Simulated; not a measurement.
# Bands by layer and vacuum level of monolayer T-SnS2, part 2 of 3

Wanted: the bands by layer, the work function or ionisation potential, and valence spectra of monolayer T-SnS2.

DFT, PBEsol, plane-wave PAW, default files, scalar-relativistic (the session's first sound run).

So far, gap on the k-mesh (eV): step 3 (relaxing the atoms) 1.54.

### Step 4. Layer-resolved bands, DOS and potential (continued)

A(k,E), middle over k along the path and E. Zero: valence-band maximum.

Values in eV⁻¹, 12 rows by 16 columns, each cell a mean:
```
0.47 0.35 0.40 0.53 0.49 0.50 0.59 0.56 0.51 0.29 0.21 0.22 0.25 0.26 0.47 0.48
0.01 0.02 0.02 0.03 0.17 0.26 0.10 0.17 0.22 0.17 0.15 0.14 0.13 0.09 0.02 0.01
0.02 0.02 0.04 0.10 0.16 0.11 0.17 0.12 0.12 0.03 0.01 0.01 0.01 0.01 0.01 0.02
0.17 0.16 0.16 0.11 0.05 0.11 0.18 0.16 0.09 0.19 0.19 0.05 0.02 0.11 0.17 0.17
0.01 0.01 0.01 0.01 0.01 0.01 0.02 0.01 0.01 0.01 0.04 0.17 0.19 0.09 0.01 0.01
0.02 0.04 0.07 0.05 0.05 0.12 0.17 0.13 0.07 0.06 0.06 0.06 0.06 0.04 0.03 0.02
0.20 0.16 0.12 0.19 0.21 0.33 0.31 0.36 0.33 0.19 0.14 0.14 0.15 0.16 0.18 0.20
0.02 0.06 0.11 0.09 0.29 0.09 0.01 0.03 0.16 0.21 0.29 0.33 0.34 0.23 0.08 0.02
0.25 0.28 0.30 0.33 0.05 0.01 0.01 0.01 0.03 0.17 0.09 0.03 0.04 0.15 0.27 0.25
0.24 0.18 0.12 0.02 0.02 0.03 0.03 0.03 0.03 0.02 0.12 0.16 0.15 0.15 0.18 0.24
0.01 0.01 0.04 0.23 0.24 0.22 0.22 0.22 0.23 0.24 0.11 0.02 0.02 0.02 0.01 0.01
0.12 0.26 0.24 0.04 0.01 0.01 0.01 0.01 0.01 0.01 0.15 0.25 0.24 0.23 0.21 0.11
```
Columns: k along the path (Å⁻¹) from 0 to 2.72; rows upwards: E (eV) from -6.92 to 6.24.

Peaks of A(k,E) at the labelled points: for each region the eleven nearest the zero at most, each over 6 % of that point's highest, and the highest may be left out; weight and spread sum the levels within three half widths or 0.3 eV, so near peaks share levels. Peaks of the spectral function, the first 40 of 63 rows:

```
point  weight on  E (eV)  A (1/eV)  weight near the peak  rms spread of levels (eV)
    K      total   -3.68     6.553                     2                          0
    K      total   -3.26     3.527                     1                          0
    K      total   -0.68     6.337                     2                          0
    K      total     2.7     3.197                     1                          0
    K      total    6.12     6.354                     2                          0
    K        top   -3.68     1.762                 0.534                          0
    K        top   -3.26     1.151                 0.333                          0
    K        top   -0.68     2.144                 0.677                          0
    K        top     2.7     1.093                 0.342                          0
    K        top    6.12     1.659                 0.522                          0
    K     middle   -3.68     1.623                 0.506                          0
    K     middle   -3.28     0.307                 0.067                          0
    K     middle   -0.68     0.822                 0.259                          0
    K     middle     2.7     0.674                 0.211                          0
    K     middle    6.12     2.089                 0.658                          0
    Γ      total   -4.96      3.17                     1                          0
    Γ      total    -0.9     3.623                     1                          0
    Γ      total   -0.48     6.872                     2                          0
    Γ      total    -0.1     6.749                     2                          0
    Γ      total     2.5     3.229                     1                          0
    Γ      total    3.76     3.243                     1                          0
    Γ      total    5.42     6.447                     2                          0
    Γ        top   -4.96     0.955                 0.301                          0
    Γ        top    -0.9     1.143                 0.314                          0
    Γ        top   -0.48     2.206                  0.64                          0
    Γ        top    -0.1     2.318                 0.691                          0
    Γ        top     2.5      0.69                 0.213                          0
    Γ        top    3.76     0.718                 0.221                          0
    Γ        top    5.42     1.182                 0.364                          0
    Γ     middle   -4.96     0.929                 0.294                          0
    Γ     middle    -0.9     0.466                 0.131                          0
    Γ     middle   -0.48     0.806                 0.237                          0
    Γ     middle    -0.1     0.648                 0.188                          0
    Γ     middle     2.5     0.703                 0.218                          0
    Γ     middle    3.76      0.66                 0.203                          0
    Γ     middle    5.42     2.495                 0.782                          0
    M      total   -6.82     3.191                     1                          0
    M      total   -4.48     3.206                     1                          0
    M      total    -2.3     3.855                     2                      0.101
    M      total   -2.12     3.841                     2                      0.101
```

The DOS has structure finer than the step of the table below, so its rows give means over 1 eV, whole bins alone (the curve runs from -22.6 to 7.66 eV). Peaks (eV: height): total -20.6: 36.9, -11.0: 5.21, -0.3: 6.08, 6.2: 6.57; S 3p -2.1: 2.79, -0.3: 5.88, 2.7: 1.43, 6.2: 1.50; S 3s -11.0: 4.50; Sn 5p -4.0: 0.635, 5.2: 1.55, 5.7: 1.65, 6.2: 2.38; Sn 5s -6.7: 0.918, -6.1: 0.419, 2.1: 0.360, 2.7: 0.872.

Table of DOS by E, zero at the valence-band maximum; means over each step; values in states/eV/cell:

| E (eV) | total | S 3p | S 3s | Sn 5p | Sn 5s | Sn 4d |
| --- | --- | --- | --- | --- | --- | --- |
| -22 | 0 | 0 | 0 | 0 | 0 | 0 |
| -21 | 9.24 | 0.0288 | 0.0224 | 0.00363 | 5.3e-4 | 9.19 |
| -20 | 0.756 | 0.00115 | 2.6e-4 | 2.0e-4 | 2.4e-5 | 0.754 |
| -19 | 0 | 0 | 0 | 0 | 0 | 0 |
| -18 | 0 | 0 | 0 | 0 | 0 | 0 |
| -17 | 0 | 0 | 0 | 0 | 0 | 0 |
| -16 | 0 | 0 | 0 | 0 | 0 | 0 |
| -15 | 0 | 0 | 0 | 0 | 0 | 0 |
| -14 | 0.0675 | 0.00317 | 0.0391 | 0.00244 | 0.0227 | 5.4e-5 |
| -13 | 0.694 | 0.0347 | 0.397 | 0.101 | 0.160 | 6.5e-4 |
| -12 | 1.25 | 0.0317 | 0.849 | 0.286 | 0.0777 | 0.00306 |
| -11 | 1.99 | 0.0162 | 1.67 | 0.241 | 0.0382 | 0.0215 |
| -10 | 0 | 0 | 0 | 0 | 0 | 0 |
| -9 | 0 | 0 | 0 | 0 | 0 | 0 |
| -8 | 0 | 0 | 0 | 0 | 0 | 0 |
| -7 | 0.799 | 0.300 | 0.0673 | 0.00192 | 0.423 | 0.00118 |
| -6 | 0.692 | 0.247 | 0.129 | 0.00486 | 0.305 | 6.7e-4 |
| -5 | 0.550 | 0.226 | 0.153 | 0.0145 | 0.151 | 5.0e-4 |
| -4 | 1.39 | 0.866 | 0.0719 | 0.430 | 9.1e-4 | 0.00211 |
| -3 | 1.53 | 1.05 | 0.0666 | 0.380 | 0.0157 | 0.00271 |
| -2 | 2.18 | 1.66 | 0.0729 | 0.407 | 0.0143 | 0.00301 |
| -1 | 2.72 | 2.54 | 0.0238 | 0.113 | 0.00933 | 0.0101 |
| 0 | 2.12 | 2.06 | 0.00659 | 0.0214 | 0.00208 | 0.0105 |
| 1 | 0.0191 | 0.0102 | 2.0e-4 | 9.4e-5 | 0.00703 | 0 |
| 2 | 0.788 | 0.431 | 0.00784 | 0.0210 | 0.279 | 4.9e-4 |
| 3 | 1.19 | 0.666 | 0.0173 | 0.0360 | 0.427 | 4.4e-4 |
| 4 | 0.109 | 0.00779 | 0.0224 | 0.0644 | 5.5e-5 | 0 |
| 5 | 1.38 | 0.256 | 0.156 | 0.792 | 0.00748 | 1.1e-4 |
| 6 | 3.59 | 0.811 | 0.124 | 1.53 | 0.00416 | 2.4e-4 |
| 7 | 3.11 | 0.421 | 0.0358 | 0.730 | 0.00456 | 9.1e-5 |

Simulated valence spectra by photon energy, shown to 13 eV, since a deeper line would dwarf them at some energies; the 100 % can be that line's tail at the edge; this run's widths, added to any smearing of the DOS itself: Gaussian 0.35 eV, Lorentzian 0.2 eV plus 0.08 an eV of depth. Intensity against binding energy, zero at the valence-band maximum; values in % of the maximum within 13 eV:

```csv
binding energy (eV),21.2 eV,100 eV,600 eV,1486.7 eV,5414.7 eV
-1.0,2.61,2.89,4.06,4.48,2.39
-0.5,6.47,6.75,7.93,7.89,3.75
0.0,42.3,42.6,43.2,38.1,14.7
0.5,98.9,98.8,98.9,86.5,33.7
1.0,60.9,60.3,61.8,56.6,25.8
1.5,32.3,31.0,34.1,34.5,20.5
2.0,44.7,42.1,47.1,49.9,32.9
2.5,42.0,38.9,44.7,49.2,34.8
3.0,30.9,28.6,34.4,39.5,29.6
3.5,25.7,23.8,29.8,35.4,27.5
4.0,24.9,22.8,29.3,35.8,29.2
4.5,14.7,14.9,20.8,27.0,24.3
5.0,8.85,12.8,20.3,29.4,31.9
5.5,7.36,12.3,20.6,31.3,37.1
6.0,6.96,11.8,20.5,31.9,40.1
6.5,7.84,13.0,22.7,35.9,47.6
7.0,6.13,10.3,18.7,29.5,38.7
7.5,2.55,5.04,10.6,16.3,18.1
8.0,1.25,3.42,8.29,12.5,11.7
8.5,0.795,3.20,8.34,12.6,10.8
9.0,0.573,3.60,9.54,14.6,12.3
9.5,0.443,4.75,12.2,19.1,16.6
10.0,-,7.52,18.2,29.2,26.7
10.5,-,14.7,33.3,54.7,52.8
11.0,-,25.7,56.1,93.6,93.1
11.5,-,25.8,56.7,94.9,95.1
12.0,-,19.6,44.6,74.3,74.4
12.5,-,14.6,35.1,57.9,57.3
```

Maxima picked by a test of local sharpness, so broad peaks and shoulders can be missing; peaks within 0.45 eV of a curve's cut are left out. Valence peaks, by row:

```csv
photon energy (eV),binding energy (eV),height (% of the maximum within 13 eV),main shell,its share (%)
21.2,6.618,7.928,S 3p,96.77
21.2,2.218,48.09,S 3p,86.8
21.2,0.4683,100,S 3p,98.78
100,20.67,122.4,Sn 4d,99.49
100,11.22,27.45,S 3s,89.09
100,6.568,13.07,S 3p,58.35
100,5.168,13.09,S 3p,58.65
100,2.168,45.08,S 3p,92.3
100,0.4683,100,S 3p,98.17
600,20.67,654.7,Sn 4d,99.85
600,11.22,59.83,S 3s,78.78
600,6.618,22.94,Sn 5s,32.53
600,5.218,21.26,S 3s,33.93
600,2.218,50.78,S 3p,76.97
600,0.4683,100,S 3p,92.48
1487,20.67,896.1,Sn 4d,99.84
1487,11.22,100,S 3s,79.68
1487,6.618,36.32,Sn 5s,47.74
1487,5.268,31.72,S 3s,38.37
1487,3.918,36.16,S 3p,42.68
1487,2.218,54.6,S 3p,58.49
1487,0.4683,87.41,S 3p,86.45
5415,20.67,399.8,Sn 4d,99.65
5415,11.27,100,S 3s,81.85
5415,6.618,48.53,Sn 5s,73.22
5415,3.968,29.25,Sn 5p,47.51
5415,2.268,37.23,Sn 5p,45.19
5415,0.5183,33.9,S 3p,71.39
```

From the valence-band maximum. The planar mean, electrostatic potential by z:

z (Å), planar mean, electrostatic potential (eV) and a bar from the least value:
```
      0.0       6.75 ##############################
      0.5       6.75 ##############################
      1.0       6.75 ##############################
      1.5       6.75 ##############################
      2.0       6.75 ##############################
      2.5       6.75 ##############################
      3.0       6.75 ##############################
      3.5       6.75 ##############################
      4.0       6.75 ##############################
      4.5       6.75 ##############################
      5.0       6.74 ##############################
      5.5       6.68 ##############################
      6.0       6.38 #############################
      6.5       4.91 #########################
      7.0      -0.78 ###########
      7.5      -4.43 #
      8.0      -4.82 
      8.5      -3.31 ####
      9.0      -0.87 ##########
      9.5      -3.65 ###
     10.0      -4.89 
     10.5      -4.19 ##
     11.0       0.16 #############
     11.5       5.29 ##########################
     12.0       6.45 #############################
     12.5       6.69 ##############################
     13.0       6.74 ##############################
     13.5       6.75 ##############################
     14.0       6.75 ##############################
     14.5       6.75 ##############################
     15.0       6.75 ##############################
     15.5       6.75 ##############################
     16.0       6.75 ##############################
     16.5       6.75 ##############################
     17.0       6.75 ##############################
     17.5       6.75 ##############################
```

The intensity has structure finer than the step of the table below, so its rows give means over 1 eV, whole bins alone (the curve runs from -22.6 to 1.46 eV). Peaks (eV: height): S K-beta -0.5: 99.7; S K-beta, E along x -0.4: 79.7; S K-beta, E along y -0.4: 79.7; S K-beta, E along z -0.5: 143; S L2,3 -11.1: 99.7.

Shapes are the site's partial DOS without matrix elements, which overweights lines from ligand s bands. The intensity by emission energy less the core level's binding energy, zero at the valence-band maximum; means over each step; values in % of the unpolarised maximum:

| emission energy less the core level's binding energy (eV) | S K-beta | S K-beta, E along x | S K-beta, E along y | S K-beta, E along z | S L2,3 |
| --- | --- | --- | --- | --- | --- |
| -22 | 0.232 | 0.227 | 0.227 | 0.241 | 0.625 |
| -21 | 0.367 | 0.362 | 0.362 | 0.378 | 1.06 |
| -20 | 0.334 | 0.332 | 0.332 | 0.338 | 0.997 |
| -19 | 0.240 | 0.237 | 0.237 | 0.246 | 0.904 |
| -18 | 0.219 | 0.214 | 0.214 | 0.229 | 1.09 |
| -17 | 0.235 | 0.226 | 0.226 | 0.252 | 1.51 |
| -16 | 0.278 | 0.261 | 0.261 | 0.311 | 2.36 |
| -15 | 0.370 | 0.330 | 0.330 | 0.450 | 4.42 |
| -14 | 0.605 | 0.487 | 0.487 | 0.843 | 12.0 |
| -13 | 0.988 | 0.791 | 0.791 | 1.38 | 30.8 |
| -12 | 1.14 | 0.989 | 0.989 | 1.43 | 63.9 |
| -11 | 1.04 | 0.993 | 0.993 | 1.15 | 83.8 |
| -10 | 0.999 | 1.03 | 1.03 | 0.928 | 22.6 |
| -9 | 1.36 | 1.51 | 1.51 | 1.08 | 7.00 |
| -8 | 2.72 | 3.25 | 3.25 | 1.66 | 4.05 |
| -7 | 7.54 | 9.51 | 9.51 | 3.60 | 6.94 |
| -6 | 9.90 | 10.7 | 10.7 | 8.19 | 11.2 |
| -5 | 12.9 | 12.1 | 12.1 | 14.5 | 12.0 |
| -4 | 24.3 | 27.0 | 27.0 | 18.8 | 6.86 |
| -3 | 35.8 | 37.6 | 37.6 | 32.2 | 6.41 |
| -2 | 48.1 | 48.5 | 48.5 | 47.2 | 6.08 |
| -1 | 73.7 | 62.6 | 62.6 | 96.0 | 2.66 |
| 0 | 58.3 | 52.3 | 52.3 | 70.5 | 1.07 |

Sums over each group's atoms; left-over states aren't shared out by site. Site centres, by row:

```csv
group,element,shell,occupied states,centre of occupied part (eV),centre up to the window's top (eV)
layer 1,S,3s,1.783,-10.49,-9.025
layer 1,S,3p,4.528,-2.097,-0.5944
layer 2,Sn,5s,1.22,-7.664,-3.824
layer 2,Sn,5p,2.006,-5.699,1.422
layer 2,Sn,4d,9.998,-20.59,-20.59
layer 3,S,3s,1.783,-10.49,-9.025
layer 3,S,3p,4.528,-2.097,-0.5944
```

Window up to 7.7 eV. Shell moments, by row:

```csv
element,shell,occupied states an atom,centre of occupied part (eV),rms width of occupied part (eV),centre up to the window's top (eV),rms width up to the window's top (eV)
S,3s,1.783,-10.49,2.914,-9.025,5.372
S,3p,4.528,-2.097,2.276,-0.5944,3.551
Sn,5s,1.22,-7.664,2.991,-3.824,5.514
Sn,5p,2.006,-5.699,4.289,1.422,6.273
Sn,4d,9.998,-20.59,1.168,-20.59,1.203
```

Recipe: projected DOS times atomic cross section and asymmetry factor (unpolarised light, 54.7° from the beam), occupied states only, Fermi edge at 77 K, a Lorentzian width of 0.2 eV growing by 0.08 eV per eV of binding energy, and a resolution of 0.35 eV. Each atom is damped by exp[−depth/(λ cos θ)], θ = 0° from the normal, λ from the universal curve. Curves are cut 10 eV under the photon energy, above any shell that the free atom's threshold puts out of reach, or at the lower edge of the window: 10 eV at 21.2 eV, 22.7 eV at 100 eV, 22.7 eV at 600 eV, 22.7 eV at 1486.7 eV and 22.7 eV at 5414.7 eV. Matrix elements of the solid and inelastic losses aren't modelled, nor non-dipole terms, which matter above 3 keV.

Share of each shell in the spectrum's area (%), by photon energy:

| shell | 21.2 eV | 100 eV | 600 eV | 1486.7 eV | 5414.7 eV |
| --- | --- | --- | --- | --- | --- |
| S 3s | 0.0 | 11.8 | 6.6 | 8.2 | 15.9 |
| S 3p | 91.6 | 33.3 | 9.0 | 5.4 | 3.3 |
| Sn 5s | 0.1 | 1.1 | 1.0 | 1.7 | 6.7 |
| Sn 5p | 8.3 | 0.6 | 1.0 | 1.7 | 4.5 |
| Sn 4d | 0.0 | 53.2 | 82.4 | 82.9 | 69.5 |

Cross sections used, in Mb an electron:

```
shell  21.2 eV  100 eV  600 eV  1486.7 eV  5414.7 eV
 S 3s        -    0.12  0.0063     9.8e-4     4.3e-5
 S 3p      1.1    0.13  0.0034     2.5e-4     3.5e-6
Sn 5s   0.0091   0.032  0.0029     6.1e-4     5.4e-5
Sn 5p     0.64   0.012  0.0017     3.7e-4     2.2e-5
Sn 4d        -    0.20   0.029     0.0037     7.0e-5
```

Regions along c: top from 10.1 to 14.4 Å, middle from 8.4 to 9.6 Å.

States with weight above 0.08 nearest the zero at K of the zone, within the window kept, -7.0 to 6.2 eV (levels that the program groups as degenerate share a row):

```
E (eV)  weight, total  weight, top  weight, middle
 -7.04           1.00         0.15            0.39
 -3.68           2.00         0.53            0.51
 -3.26           1.00         0.33            0.07
 -0.69           2.00         0.68            0.26
  2.70           1.00         0.34            0.21
  6.12           2.00         0.52            0.66
```

States with weight above 0.08 nearest the zero at Γ of the zone, within the window kept, -7.0 to 6.2 eV (levels that the program groups as degenerate share a row):

```csv
E (eV),"weight, total","weight, top","weight, middle"
-4.97,1.00,0.30,0.29
-0.91,1.00,0.31,0.13
-0.49,2.00,0.64,0.24
-0.09,2.00,0.69,0.19
2.50,1.00,0.21,0.22
3.76,1.00,0.22,0.20
5.42,2.00,0.36,0.78
```

States with weight above 0.08 nearest the zero at M of the zone, within the window kept, -7.0 to 6.2 eV (levels that the program groups as degenerate share a row):

```csv
E (eV),"weight, total","weight, top","weight, middle"
-6.82,1.00,0.20,0.33
-4.48,1.00,0.29,0.18
-2.30,1.00,0.26,0.22
-2.10,1.00,0.31,0.21
-0.54,1.00,0.31,0.16
-0.27,1.00,0.38,0.05
1.54,1.00,0.28,0.24
4.70,1.00,0.26,0.15
6.18,1.00,0.29,0.23
```

The largest force component on a free atom is 0.042 eV/Å, a little over the usual target of 0.03 eV/Å.

The run (SCF, states at listed k-points, fields at the nuclei and DOS, PBEsol, SnS2, 3 atoms, k-mesh 12×12×1, cutoff 420 eV) took 2.8 s on 4 threads of Intel Xeon Platinum 8559C (Emerald Rapids), shared host.

(Part 2 of 3 ends here.)

[Logs are printed without paths, hosts, clocks, repeated set-up lines and the standing remarks that a program may print on its own settings, such as how far it seeks lower states.]

[Hosts, paths, dates, database ids (printed as entryN), source tags and the programs' standing remarks are cut or masked in the printed files.]

[Maps of the electrostatic potential energy from the program leave out the sawtooth potential of an applied field or a dipole correction, so their vacuum need not be flat; work functions include it.]
